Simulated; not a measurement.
# The (001) face of hcp Co (6-atom slab): surface electronic structure

Aim: the bands that angle-resolved photoemission would see on the (001) face of hcp Co (6-atom slab), and the vacuum level.

From the literature, measured:
- Band energy, binding energy below Fermi level, minority spin Tamm-like surface state, Delta9: 0.05 eV (spin-resolved ARPES; epitaxial film on W(110), in-plane magnetisation; 300 K; Surface state of 20 ML film on W(110); binding energy is below the ~100 meV energy resolution, so the Fermi cutoff may shift the peak). “Quantitative determination of spin-dependent quasiparticle lifetimes and electronic correlations in hcp cobalt”, 2010, arxiv:1008.3414.

Program: an electronic-structure code. Level of theory: DFT, PBE, plane-wave PAW, default files, scalar-relativistic, in the first sound run; inputs show where later runs differ. Results are calculated unless marked as measured.

This is a report of a sequence of runs, with most program output left out.

In doubt: too few empty bands were carried (steps 3, 4), so the values of those runs are not to be relied on.

## 1. Starting point

It takes space group P6_3/mmc (No. 194, hexagonal). The conventional cell has a = 2.507 Å, b = 2.507 Å, c = 4.070 Å, α = 90.00°, β = 90.00°, γ = 120.00°. Nearest to Co lie 12 Co at 2.50 to 2.51 Å.

## 2. The crystal that the slab is cut from

The crystal itself, as given and without relaxation, is the reference for what the surface changes.

input.yaml reads:

```yaml
crystal:
  lattice:
    - [2.5074, 0.0, 0.0]
    - [-1.2537, 2.1714720974, 0.0]
    - [0.0, 0.0, 4.0699]
  atoms:
    - { symbol: Co, position: [0.6666666667, 0.3333333333, 0.75], spin: 2.0 }
    - { symbol: Co, position: [0.3333333333, 0.6666666667, 0.25], spin: 2.0 }
magnetization:
  spin_polarized: true
kpoints:
  mp_grid: { grid: [18, 18, 10] }
scf:
  occupations: { method: fermi_dirac, width: 0.05 }
  n_extra_bands: 12
hamiltonian:
  xc: pbe
  pseudopotentials: { kind: paw }
output:
  forces: true
  stress: true
  dos:
    projected: true
    de: 0.05
    e_range: [-30, 12]
    nscf_kmesh: { grid: [24, 24, 14] }
```

The run is started by

```bash
$ dft run input.yaml --threads 8 --pin off --max-ram 20480MiB --backend cpu --events-out ev --progress --plain --runs-dir out
```

Run time: 6.1 s. Hardware: 8 threads of AMD EPYC 7B13 (Zen 3), shared host; peak memory 0.61 GiB.

Numbers from this step:

```
free energy                                    : -10252.3054 eV
energy at zero smearing                        : -10252.2982 eV
smearing term TS                               : 0.01436 eV
Fermi energy                                   : 18.24 eV
magnetization                                  : 3.223 μB
absolute magnetization                         : 3.573 μB
site moments                                   : 1.691, 1.691 μB
symmetry operations                            : 24
pressure                                       : -4.349 GPa
zero of energy                                 : Fermi level
share of occupied states in no projected shell : 0.0245 of the occupied states in the window
DOS at the Fermi level                         : 1.778 states/eV/cell
```

The spectra weight each projected shell by its atomic cross section (Dirac–Hartree–Slater) and angular factor, for unpolarised light with the analyser at 54.7° from the beam. Broadening, on top of any smearing of the DOS itself: a Gaussian of 0.15 eV and a Lorentzian of 0.05 eV plus 0 times the binding energy (full widths), Fermi edge at 300 K. Curves are cut 10 eV under the photon energy, above any shell that the free atom's threshold puts out of reach, or at the lower edge of the window: 10.4 eV at 21.2 eV, 10.4 eV at 150 eV, 10.4 eV at 1486.7 eV, 10.4 eV at 5414.7 eV and 10.4 eV at 5950 eV. Dipole terms alone, which is rough above 3 keV; no background, satellites or final-state effects.

Share of each shell in the spectrum's area (%), by photon energy:

| shell | 21.2 eV | 150 eV | 1486.7 eV | 5414.7 eV | 5950 eV |
| --- | --- | --- | --- | --- | --- |
| Co 4s | 0.7 | 0.4 | 7.3 | 43.9 | 48.3 |
| Co 3d | 98.9 | 99.5 | 92.3 | 55.0 | 50.6 |

Cross sections used, in Mb an electron:

| shell | 21.2 eV | 150 eV | 1486.7 eV | 5414.7 eV | 5950 eV |
| --- | --- | --- | --- | --- | --- |
| Co 4s | 0.043 | 0.015 | 3.4e-4 | 2.2e-5 | 1.8e-5 |
| Co 3d | 0.70 | 0.42 | 5.2e-4 | 3.3e-6 | 2.2e-6 |

At this lattice the functional leaves a pressure of -4.3 GPa, which narrows the bands against the functional's own equilibrium. At the Fermi level the DOS is 1.78 states/eV a cell, and on the broadened curves Co 3d holds 90 % of the total there.

## 3. Relaxation

System of this step: Co. The cell holds 6 atoms: 6 Co. Cell: a = 2.507 Å, b = 2.507 Å, c = 26.175 Å, α = 90.0°, β = 90.0°, γ = 120.0°. It derives from Co. How the cell was made: stoichiometric; both faces alike. Regions: L1, 1 atom (1 Co); L2, 1 atom (1 Co); L3, 1 atom (1 Co); mid, 1 atom (1 Co); rest, 2 atoms (2 Co). Vacuum lies along c.

The cut or typed positions aren't at rest, and spectra shift with geometry, so the relaxation comes first. 2 atoms are held to stand for the bulk.

input.yaml reads:

```yaml
crystal:
  lattice:
    - [2.5074, 0.0, 0.0]
    - [-1.2537, 2.1714720974, 0.0]
    - [0.0, 0.0, 26.17475]
  atoms:
    - { symbol: Co, position: [0.333333333, 0.666666667, 0.694361933], spin: 2.0 }
    - { symbol: Co, position: [0.666666667, 0.333333333, 0.61661716], spin: 2.0 }
    - { symbol: Co, position: [0.333333333, 0.666666667, 0.538872387], spin: 2.0 }
    - { symbol: Co, position: [0.666666667, 0.333333333, 0.461127613], spin: 2.0 }
    - { symbol: Co, position: [0.333333333, 0.666666667, 0.38338284], spin: 2.0 }
    - { symbol: Co, position: [0.666666667, 0.333333333, 0.305638067], spin: 2.0 }
magnetization:
  spin_polarized: true
kpoints:
  mp_grid: { grid: [12, 12, 1] }
scf:
  occupations: { method: fermi_dirac, width: 0.05 }
  n_extra_bands: 8
hamiltonian:
  xc: pbe
  pseudopotentials: { kind: paw }
output:
  forces: true
  write_potential: true
  volumetric_format: []
relax:
  f_tol: 0.03
  max_steps: 45
  constraints: [{ sites: [2, 3] }]
```

Wall time 11 s (8 threads); peak memory 0.92 GiB; 78 s of CPU time.

Relaxation path:

| step | energy less that of the first step (eV) | largest force component (eV/Å) |
| --- | --- | --- |
| 1 | 0.0000 | 0.5033 |
| 2 | -0.0330 | 0.3057 |
| 3 | -0.0489 | 0.0577 |
| 4 | -0.0493 | 0.0071 |

Forces are held to the 12 operations that the run works with; a distortion that breaks them can't arise in this run.

The atoms that moved most (Å):

| atom | dx | dy | dz | length |
| --- | --- | --- | --- | --- |
| Co6 | 0.000 | 0.000 | 0.087 | 0.087 |
| Co1 | 0.000 | 0.000 | -0.087 | 0.087 |

This step gave:

- free energy: -30755.4549 eV
- energy at zero smearing: -30755.4314 eV
- smearing term TS: 0.04698 eV
- Fermi energy: 5.990 eV
- magnetization: 10.06 μB
- absolute magnetization: 11.10 μB
- site moments: 1.786, 1.745, 1.723, 1.723, 1.745, 1.786 μB
- symmetry operations: 12
- work function, upper face: 4.880 eV
- work function, lower face: 4.880 eV

The relaxation ends 8.2 meV an atom lower, with a largest force component of 0.0071 eV/Å on the free atoms.

## 4. Layer-resolved bands, DOS and potential

This is the main run. States are solved along the surface zone's path and weighed by where they lie along the normal, since photoemission sees the top layers.

input.yaml reads:

```yaml
crystal:
  lattice:
    - [2.5074, 0.0, 0.0]
    - [-1.2537, 2.1714720974, 0.0]
    - [0.0, 0.0, 26.17475]
  atoms:
    - { symbol: Co, position: [0.3333333333, 0.6666666667, 0.6910503145], spin: 2.0 }
    - { symbol: Co, position: [0.6666666667, 0.3333333333, 0.6167680273], spin: 2.0 }
    - { symbol: Co, position: [0.3333333333, 0.6666666667, 0.538872387], spin: 2.0 }
    - { symbol: Co, position: [0.6666666667, 0.3333333333, 0.461127613], spin: 2.0 }
    - { symbol: Co, position: [0.3333333333, 0.6666666667, 0.3832319727], spin: 2.0 }
    - { symbol: Co, position: [0.6666666667, 0.3333333333, 0.3089496855], spin: 2.0 }
magnetization:
  spin_polarized: true
kpoints:
  mp_grid: { grid: [18, 18, 1] }
scf:
  occupations: { method: fermi_dirac, width: 0.05 }
  n_extra_bands: 8
hamiltonian:
  xc: pbe
  pseudopotentials: { kind: paw }
output:
  forces: true
  write_potential: true
  volumetric_format: []
  dos:
    projected: true
    de: 0.05
    e_range: [-30, 12]
    method: { smearing: { sigma: 0.15, scheme: gaussian } }
  eigenstates:
    kpoints:
      - [0.33333333, 0.33333333, 0.0]
      - [0.31666667, 0.31666667, 0.0]
      - [0.3, 0.3, 0.0]
      - [0.28333333, 0.28333333, 0.0]
      - [0.26666667, 0.26666667, 0.0]
      - [0.25, 0.25, 0.0]
      # [... 40 more points ...]
      - [0.36666667, 0.26666667, 0.0]
      - [0.35, 0.3, 0.0]
    e_range: [-8.0, 4.0]
    unfold:
      supercell_matrix: [[1, 0, 0], [0, 1, 0], [0, 0, 1]]
      layers:
        axis: 3
        edges: [0.156131, 0.422179, 0.422279, 0.57772, 0.57782, 0.843869]
```

The job ended after 11 s (8 threads; peak memory 1.1 GiB).

This step gave:

| Quantity | Value |
| --- | --- |
| free energy | -30755.4656 eV |
| energy at zero smearing | -30755.4439 eV |
| smearing term TS | 0.04339 eV |
| Fermi energy | 5.972 eV |
| magnetization | 9.899 μB |
| absolute magnetization | 10.96 μB |
| site moments | 1.784, 1.704, 1.691, 1.691, 1.704, 1.784 μB |
| share of occupied states in no projected shell | 0.0241 of the occupied states in the window |
| DOS at the Fermi level | 5.342 states/eV/cell |
| work function, upper face | 4.913 eV |
| work function, lower face | 4.913 eV |

A(k,E), total, spin up over k along the path and E. Zero: Fermi level.

Values in eV⁻¹, 12 rows by 16 columns, each cell a mean:
```
 7.1  6.5  6.1  8.1  6.7  7.4  8.5  8.2  6.5  7.6 10.5  7.5  5.8  6.8  6.7  7.1
 4.9  4.4  4.9  7.2  9.6  8.7  8.2  8.3  9.2  9.3  6.9  5.5  5.4  5.6  6.1  4.9
 6.5  7.8  7.8  7.5 11.2 14.2 13.7 14.1 13.7 10.8  8.8  6.5  5.5  5.7  6.1  6.4
 7.5  7.1  7.9  8.2  8.7 10.4 11.0 10.8  9.3  6.9  4.4  3.5  3.6  4.3  6.0  7.5
 7.4  6.7  6.6  6.8  5.2  2.1  1.4  1.6  3.5  5.7  5.3  4.4  3.9  4.5  6.3  7.4
 9.2  7.8  5.5  4.7  1.9  0.7  0.6  0.6  1.0  3.0  4.4  4.4  4.6  4.9  6.8  9.1
 1.8  3.6  4.1  2.2  2.8  1.5  0.6  0.9  2.5  2.9  3.5  5.2  5.8  6.4  4.8  2.0
 0.4  0.6  2.0  1.7  1.4  2.4  2.6  2.6  1.9  1.3  2.5  3.8  3.5  2.3  0.8  0.5
 0.2  0.3  0.6  1.6  1.1  1.3  1.7  1.6  1.0  1.4  1.9  0.6  0.5  0.4  0.3  0.2
 0.1  0.2  0.2  1.3  1.2  0.8  0.7  0.6  1.2  1.4  0.8  0.2  0.2  0.2  0.2  0.1
 0.1  0.1  0.1  0.6  1.3  1.1  1.2  1.3  0.9  1.4  0.2  0.1  0.1  0.1  0.1  0.1
 0.1  0.1  0.1  0.2  1.2  0.9  0.5  0.5  1.4  0.6  0.1  0.1  0.1  0.1  0.1  0.1
```
Columns: k along the path (Å⁻¹) from 0 to 3.95; rows upwards: E (eV) from -7.7 to -1.01.

A(k,E), total, spin dn over k along the path and E. Zero: Fermi level.

Values in eV⁻¹, 12 rows by 16 columns, each cell a mean:
```
 6.9  6.7  6.3  6.2  7.7 10.1 12.1 11.1  8.5  6.5  5.9  4.1  3.7  4.8  5.6  6.8
 4.9  5.4  5.6  6.2  6.0  4.0  2.5  3.2  5.1  5.5  3.1  1.7  1.4  1.8  4.2  4.9
 6.9  5.9  6.2  4.9  2.4  0.8  0.6  0.7  1.5  3.4  4.7  4.8  4.5  4.9  5.4  6.9
 9.1  6.0  3.6  3.1  0.9  0.4  0.3  0.4  0.5  1.7  3.3  3.5  3.6  4.0  6.3  9.1
 1.4  3.8  2.4  1.6  2.0  0.6  0.3  0.4  1.3  2.2  2.3  3.8  4.8  5.4  4.6  1.5
 0.4  1.2  2.1  1.3  1.3  1.8  1.2  1.5  1.8  1.3  1.6  3.1  4.2  3.1  0.8  0.4
 0.2  0.3  1.7  1.1  1.1  1.3  1.8  1.6  1.0  1.0  1.6  2.0  0.7  0.5  0.3  0.2
 0.1  0.2  0.9  1.3  0.8  1.1  0.6  0.8  1.1  1.0  1.6  0.5  0.2  0.2  0.2  0.1
 0.1  0.1  0.3  1.4  1.0  0.8  1.3  1.1  0.6  1.1  1.2  0.2  0.1  0.1  0.1  0.1
 0.1  0.1  0.1  1.1  1.0  0.7  0.3  0.4  1.1  1.3  0.5  0.1  0.1  0.1  0.1  0.1
 0.1  0.1  0.1  0.5  1.2  1.0  1.2  1.2  0.9  1.2  0.1  0.1  0.1  0.1  0.1  0.1
 0.0  0.0  0.1  0.1  1.2  0.8  0.4  0.5  1.3  0.6  0.1  0.1  0.0  0.0  0.0  0.0
```
Columns: k along the path (Å⁻¹) from 0 to 3.95; rows upwards: E (eV) from -7.7 to -1.01.

A(k,E), top over k along the path and E. Zero: Fermi level.

Ten even steps from '0' (0.0 eV⁻¹) to '9' (8.5 eV⁻¹), each cell a mean:
```
766444555679998654577644555667
444554566665556655653222244344
333345566544444556432222223333
333334555543334555543322223433
555555445655555666655433344455
866554444467876533444433344568
664444433343333433222222233466
234333333211011233322222234432
333333322100000012222333333333
433332211100000111122233333334
233222121100000101222232222332
011221111110001111122322222210
000011101111111111112222221000
000001100111111110111111100000
000001110011111100111000000000
000000100001111001110000000000
000000101000000010100000000000
000000010100000000100000000000
000000010010000001000000000000
000000001001110010000000000000
000000001000000010000000000000
000000000100000100000000000000
```
Columns: k along the path (Å⁻¹) from 0 to 3.95; rows upwards: E (eV) from -7.7 to -1.01.

A(k,E), middle over k along the path and E. Zero: Fermi level.

Ten even steps from '0' (0.0 eV⁻¹) to '9' (8.6 eV⁻¹), each cell a mean:
```
444445655579997654566544444444
444444555556665555653222233444
443333455554445556532222223444
344434556543334565454333334443
333455445665555655544444444333
755554444467776543443333333467
786544433344344433222222223577
234433333211111233333222234532
334333332100000123223333444433
543333311100000111222234443345
233322110001011001222232222332
011321111000000011122322222210
000121101100000111112222221000
000011100111111110112222110000
000001010110001100111000000000
000001100011111001010000000000
000000101000000010010000000000
000000100100000000100000000000
000000010010001101100000000000
000000010001110001000000000000
000000001000000001000000000000
000000001000000010000000000000
```
Columns: k along the path (Å⁻¹) from 0 to 3.95; rows upwards: E (eV) from -7.7 to -1.01.

Peaks of A(k,E) at the labelled points: for each region the eleven nearest the zero at most, each over 6 % of that point's highest, and the highest may be left out; weight and spread sum the levels within three half widths or 0.3 eV, so near peaks share levels. Peaks of the spectral function, the first 40 of 54 rows:

| point | weight on | E (eV) | A (1/eV) | weight near the peak | rms spread of levels (eV) |
| --- | --- | --- | --- | --- | --- |
| K | total | -3.9 | 14.25 | 11 | 0.198 |
| K | total | -3.7 | 13.09 | 9 | 0.126 |
| K | total | -2.86 | 22.66 | 17 | 0.148 |
| K | total | -2.66 | 22.47 | 19 | 0.191 |
| K | total | -1.96 | 9.113 | 7 | 0.265 |
| K | total | -1.64 | 10.89 | 10 | 0.269 |
| K | total | -0.98 | 16.95 | 12 | 0.16 |
| K | top | -3.9 | 4.273 | 3.576 | 0.206 |
| K | top | -3.68 | 4.394 | 2.821 | 0.128 |
| K | top | -2.62 | 7.753 | 6.44 | 0.195 |
| K | top | -1.96 | 2.692 | 2.203 | 0.28 |
| K | top | -1.16 | 6.466 | 5.112 | 0.188 |
| K | middle | -3.9 | 5.701 | 3.845 | 0.183 |
| K | middle | -2.88 | 8.657 | 5.797 | 0.132 |
| K | middle | -1.96 | 3.729 | 2.593 | 0.219 |
| K | middle | -1.64 | 4.249 | 3.544 | 0.22 |
| K | middle | -1.48 | 4.296 | 2.53 | 0.137 |
| Γ | total | -5.28 | 3.931 | 2 | 0.086 |
| Γ | total | -5.24 | 3.931 | 2 | 0.086 |
| Γ | total | -4.76 | 3.114 | 3 | 0.351 |
| Γ | total | -4.32 | 2.94 | 2 | 0.223 |
| Γ | total | -2.68 | 23.23 | 16 | 0.162 |
| Γ | total | -1.86 | 11.35 | 6 | 0.144 |
| Γ | total | -0.98 | 31.97 | 24 | 0.193 |
| Γ | top | -5.32 | 1.483 | 0.726 | 0.083 |
| Γ | top | -4.76 | 1.242 | 0.99 | 0.321 |
| Γ | top | -4.32 | 0.885 | 0.714 | 0.217 |
| Γ | top | -2.68 | 7.891 | 5.308 | 0.153 |
| Γ | top | -1.86 | 3.581 | 1.969 | 0.136 |
| Γ | top | -1.64 | 4.01 | 3.003 | 0.24 |
| Γ | middle | -5.9 | 1.294 | 0.757 | 0.095 |
| Γ | middle | -5.82 | 1.303 | 0.757 | 0.095 |
| Γ | middle | -5.18 | 1.266 | 0.675 | 0.184 |
| Γ | middle | -4.76 | 0.629 | 1.02 | 0.402 |
| Γ | middle | -4.32 | 1.17 | 0.571 | 0.186 |
| Γ | middle | -2.7 | 7.455 | 5.383 | 0.178 |
| Γ | middle | -1.88 | 4.19 | 3.037 | 0.296 |
| Γ | middle | -1.02 | 10.13 | 8.11 | 0.215 |
| M | total | -3.66 | 9.954 | 10 | 0.244 |
| M | total | -2.74 | 10.27 | 7 | 0.186 |

The DOS has structure finer than the step of the table below, so its rows give means over 0.5 eV, whole bins alone (the curve runs from -10.6 to -1.27 eV). Peaks (eV: height): total -2.38: 16.0; Co 3d -2.38: 15.0; Co 4s -7.47: 0.641, -6.88: 0.890, -4.67: 1.34, -2.27: 0.587; Co 4p* -2.27: 0.527.

* holds the states left over by the projection beside any projected weight of its own. Table of DOS by E, zero at the Fermi level; means over each step; values in states/eV/cell:

| E (eV) | total | Co 3d | Co 4s | Co 4p* |
| --- | --- | --- | --- | --- |
| -9.5 | 0 | 0 | 0 | 0 |
| -9.0 | 0.0248 | 0 | 0.0247 | 1.0e-4 |
| -8.5 | 0.202 | 3.9e-4 | 0.201 | 0.00126 |
| -8.0 | 0.395 | 0.00309 | 0.387 | 0.00443 |
| -7.5 | 0.484 | 0.00917 | 0.468 | 0.00716 |
| -7.0 | 0.655 | 0.0280 | 0.615 | 0.0125 |
| -6.5 | 0.744 | 0.0549 | 0.673 | 0.0162 |
| -6.0 | 0.970 | 0.132 | 0.815 | 0.0226 |
| -5.5 | 1.50 | 0.405 | 1.06 | 0.0356 |
| -5.0 | 3.20 | 1.89 | 1.26 | 0.0555 |
| -4.5 | 5.74 | 4.39 | 1.25 | 0.102 |
| -4.0 | 6.66 | 5.55 | 0.961 | 0.152 |
| -3.5 | 8.61 | 7.60 | 0.777 | 0.231 |
| -3.0 | 9.62 | 8.92 | 0.456 | 0.243 |
| -2.5 | 14.5 | 13.6 | 0.444 | 0.427 |
| -2.0 | 11.2 | 10.5 | 0.396 | 0.356 |

Sums over each group's atoms; a table of it gives point samples, which can step over narrow peaks. Table of DOS of the group by E, zero at the Fermi level; 7 of 10 lines; values in states/eV:

| E (eV) | other layers: Co 3d | layer 2: Co 3d | layer 3: Co 3d | middle: Co 3d | layer 1: Co 3d | other layers: Co 4s | layer 3: Co 4s |
| --- | --- | --- | --- | --- | --- | --- | --- |
| -10.53 | 0 | 0 | 0 | 0 | 0 | 0 | 0 |
| -10.12 | 0 | 0 | 0 | 0 | 0 | 0 | 0 |
| -9.53 | 0 | 0 | 0 | 0 | 0 | 0 | 0 |
| -9.12 | 0 | 0 | 0 | 0 | 0 | 6.6e-5 | 7.8e-5 |
| -8.72 | 3.7e-5 | 1.7e-5 | 6.2e-6 | 6.2e-6 | 2.0e-5 | 0.0305 | 0.0358 |
| -8.12 | 8.1e-4 | 4.3e-4 | 2.8e-4 | 2.8e-4 | 3.8e-4 | 0.106 | 0.0664 |
| -7.72 | 0.00137 | 6.5e-4 | 7.7e-4 | 7.7e-4 | 7.2e-4 | 0.125 | 0.0505 |
| -7.33 | 0.00328 | 0.00145 | 0.00221 | 0.00221 | 0.00183 | 0.158 | 0.0751 |
| -6.92 | 0.0112 | 0.00514 | 0.00760 | 0.00760 | 0.00609 | 0.267 | 0.134 |
| -6.33 | 0.0245 | 0.0130 | 0.0157 | 0.0157 | 0.0115 | 0.280 | 0.130 |
| -5.92 | 0.0439 | 0.0237 | 0.0283 | 0.0283 | 0.0202 | 0.253 | 0.158 |
| -5.53 | 0.103 | 0.0593 | 0.0654 | 0.0654 | 0.0441 | 0.332 | 0.201 |
| -4.92 | 0.702 | 0.489 | 0.407 | 0.407 | 0.213 | 0.426 | 0.229 |
| -4.53 | 1.53 | 1.01 | 0.681 | 0.681 | 0.520 | 0.393 | 0.232 |
| -4.12 | 1.66 | 0.999 | 0.898 | 0.898 | 0.656 | 0.328 | 0.156 |
| -3.73 | 2.12 | 1.20 | 1.23 | 1.23 | 0.917 | 0.278 | 0.142 |
| -3.12 | 2.28 | 1.38 | 1.34 | 1.34 | 0.907 | 0.186 | 0.0677 |
| -2.73 | 4.03 | 1.96 | 1.86 | 1.86 | 2.08 | 0.120 | 0.0531 |
| -2.33 | 4.97 | 2.25 | 2.37 | 2.37 | 2.71 | 0.188 | 0.0975 |
| -1.73 | 3.08 | 1.29 | 1.46 | 1.46 | 1.79 | 0.145 | 0.0294 |
| -1.32 | 4.64 | 2.18 | 2.04 | 2.04 | 2.46 | 0.172 | 0.0436 |

This run's widths, added to any smearing of the DOS itself: Gaussian 0.45 eV, Lorentzian 0.1 eV plus 0.05 an eV of depth. The intensity by binding energy, zero at the Fermi level; values in % of the maximum within 13 eV:

| binding energy (eV) | 21.2 eV | 40.8 eV | 60 eV | 1486.7 eV | 5414.7 eV |
| --- | --- | --- | --- | --- | --- |
| -1.0 | 1.38 | 1.36 | 1.36 | 1.42 | 1.90 |
| -0.5 | 2.94 | 2.90 | 2.89 | 3.02 | 4.01 |
| 0.0 | 19.8 | 19.3 | 19.3 | 20.4 | 28.8 |
| 0.5 | 66.6 | 65.7 | 65.6 | 67.4 | 77.1 |
| 1.0 | 98.7 | 98.8 | 98.8 | 98.6 | 98.5 |
| 1.5 | 72.9 | 73.3 | 73.2 | 73.1 | 77.8 |
| 2.0 | 69.0 | 68.4 | 68.4 | 69.4 | 76.4 |
| 2.5 | 77.9 | 77.8 | 77.8 | 78.3 | 85.3 |
| 3.0 | 57.6 | 56.2 | 56.1 | 59.1 | 74.3 |
| 3.5 | 46.2 | 44.3 | 44.2 | 49.1 | 80.4 |
| 4.0 | 36.0 | 34.2 | 34.0 | 40.1 | 84.2 |
| 4.5 | 26.8 | 25.0 | 24.8 | 32.1 | 89.1 |
| 5.0 | 14.8 | 13.4 | 13.1 | 20.3 | 80.8 |
| 5.5 | 6.61 | 5.66 | 5.41 | 11.4 | 64.9 |
| 6.0 | 3.53 | 2.84 | 2.64 | 7.43 | 51.3 |
| 6.5 | 2.33 | 1.78 | 1.61 | 5.65 | 43.0 |
| 7.0 | 1.70 | 1.25 | 1.10 | 4.50 | 36.0 |
| 7.5 | 1.24 | 0.892 | 0.781 | 3.44 | 28.2 |
| 8.0 | 0.933 | 0.666 | 0.581 | 2.62 | 21.6 |
| 8.5 | 0.636 | 0.473 | 0.424 | 1.65 | 13.1 |
| 9.0 | 0.405 | 0.332 | 0.311 | 0.839 | 5.72 |
| 9.5 | 0.288 | 0.255 | 0.246 | 0.473 | 2.54 |
| 10.0 | 0.232 | 0.211 | 0.206 | 0.343 | 1.58 |
| 10.5 | 0.196 | 0.180 | 0.176 | 0.273 | 1.14 |

Maxima picked by a test of local sharpness, so broad peaks and shoulders can be missing; peaks within 0.45 eV of a curve's cut are left out. Valence peaks, by row:

| photon energy (eV) | binding energy (eV) | height (% of the maximum within 13 eV) | main shell | its share (%) |
| --- | --- | --- | --- | --- |
| 21.2 | 2.4 | 79.35 | Co 3d | 97.69 |
| 21.2 | 0.9 | 100 | Co 3d | 98.3 |
| 40.8 | 2.4 | 79.18 | Co 3d | 99.49 |
| 40.8 | 0.95 | 100 | Co 3d | 99.62 |
| 60 | 2.4 | 79.15 | Co 3d | 99.68 |
| 60 | 0.95 | 100 | Co 3d | 99.76 |
| 1487 | 2.4 | 79.73 | Co 3d | 95.52 |
| 1487 | 0.9 | 100 | Co 3d | 96.67 |
| 5415 | 4.5 | 89.17 | Co 4s | 79.16 |
| 5415 | 2.35 | 87.12 | Co 3d | 64.01 |
| 5415 | 0.9 | 100 | Co 3d | 70.92 |

(Continued in part 2 of 2.)

[Logs are printed without paths, hosts, clocks, repeated set-up lines and the standing remarks that a program may print on its own settings, such as how far it seeks lower states.]

[Hosts, paths, dates, database ids (printed as entryN), source tags and the programs' standing remarks are cut or masked in the printed files.]

[Maps of the electrostatic potential energy from the program leave out the sawtooth potential of an applied field or a dipole correction, so their vacuum need not be flat; work functions include it.]
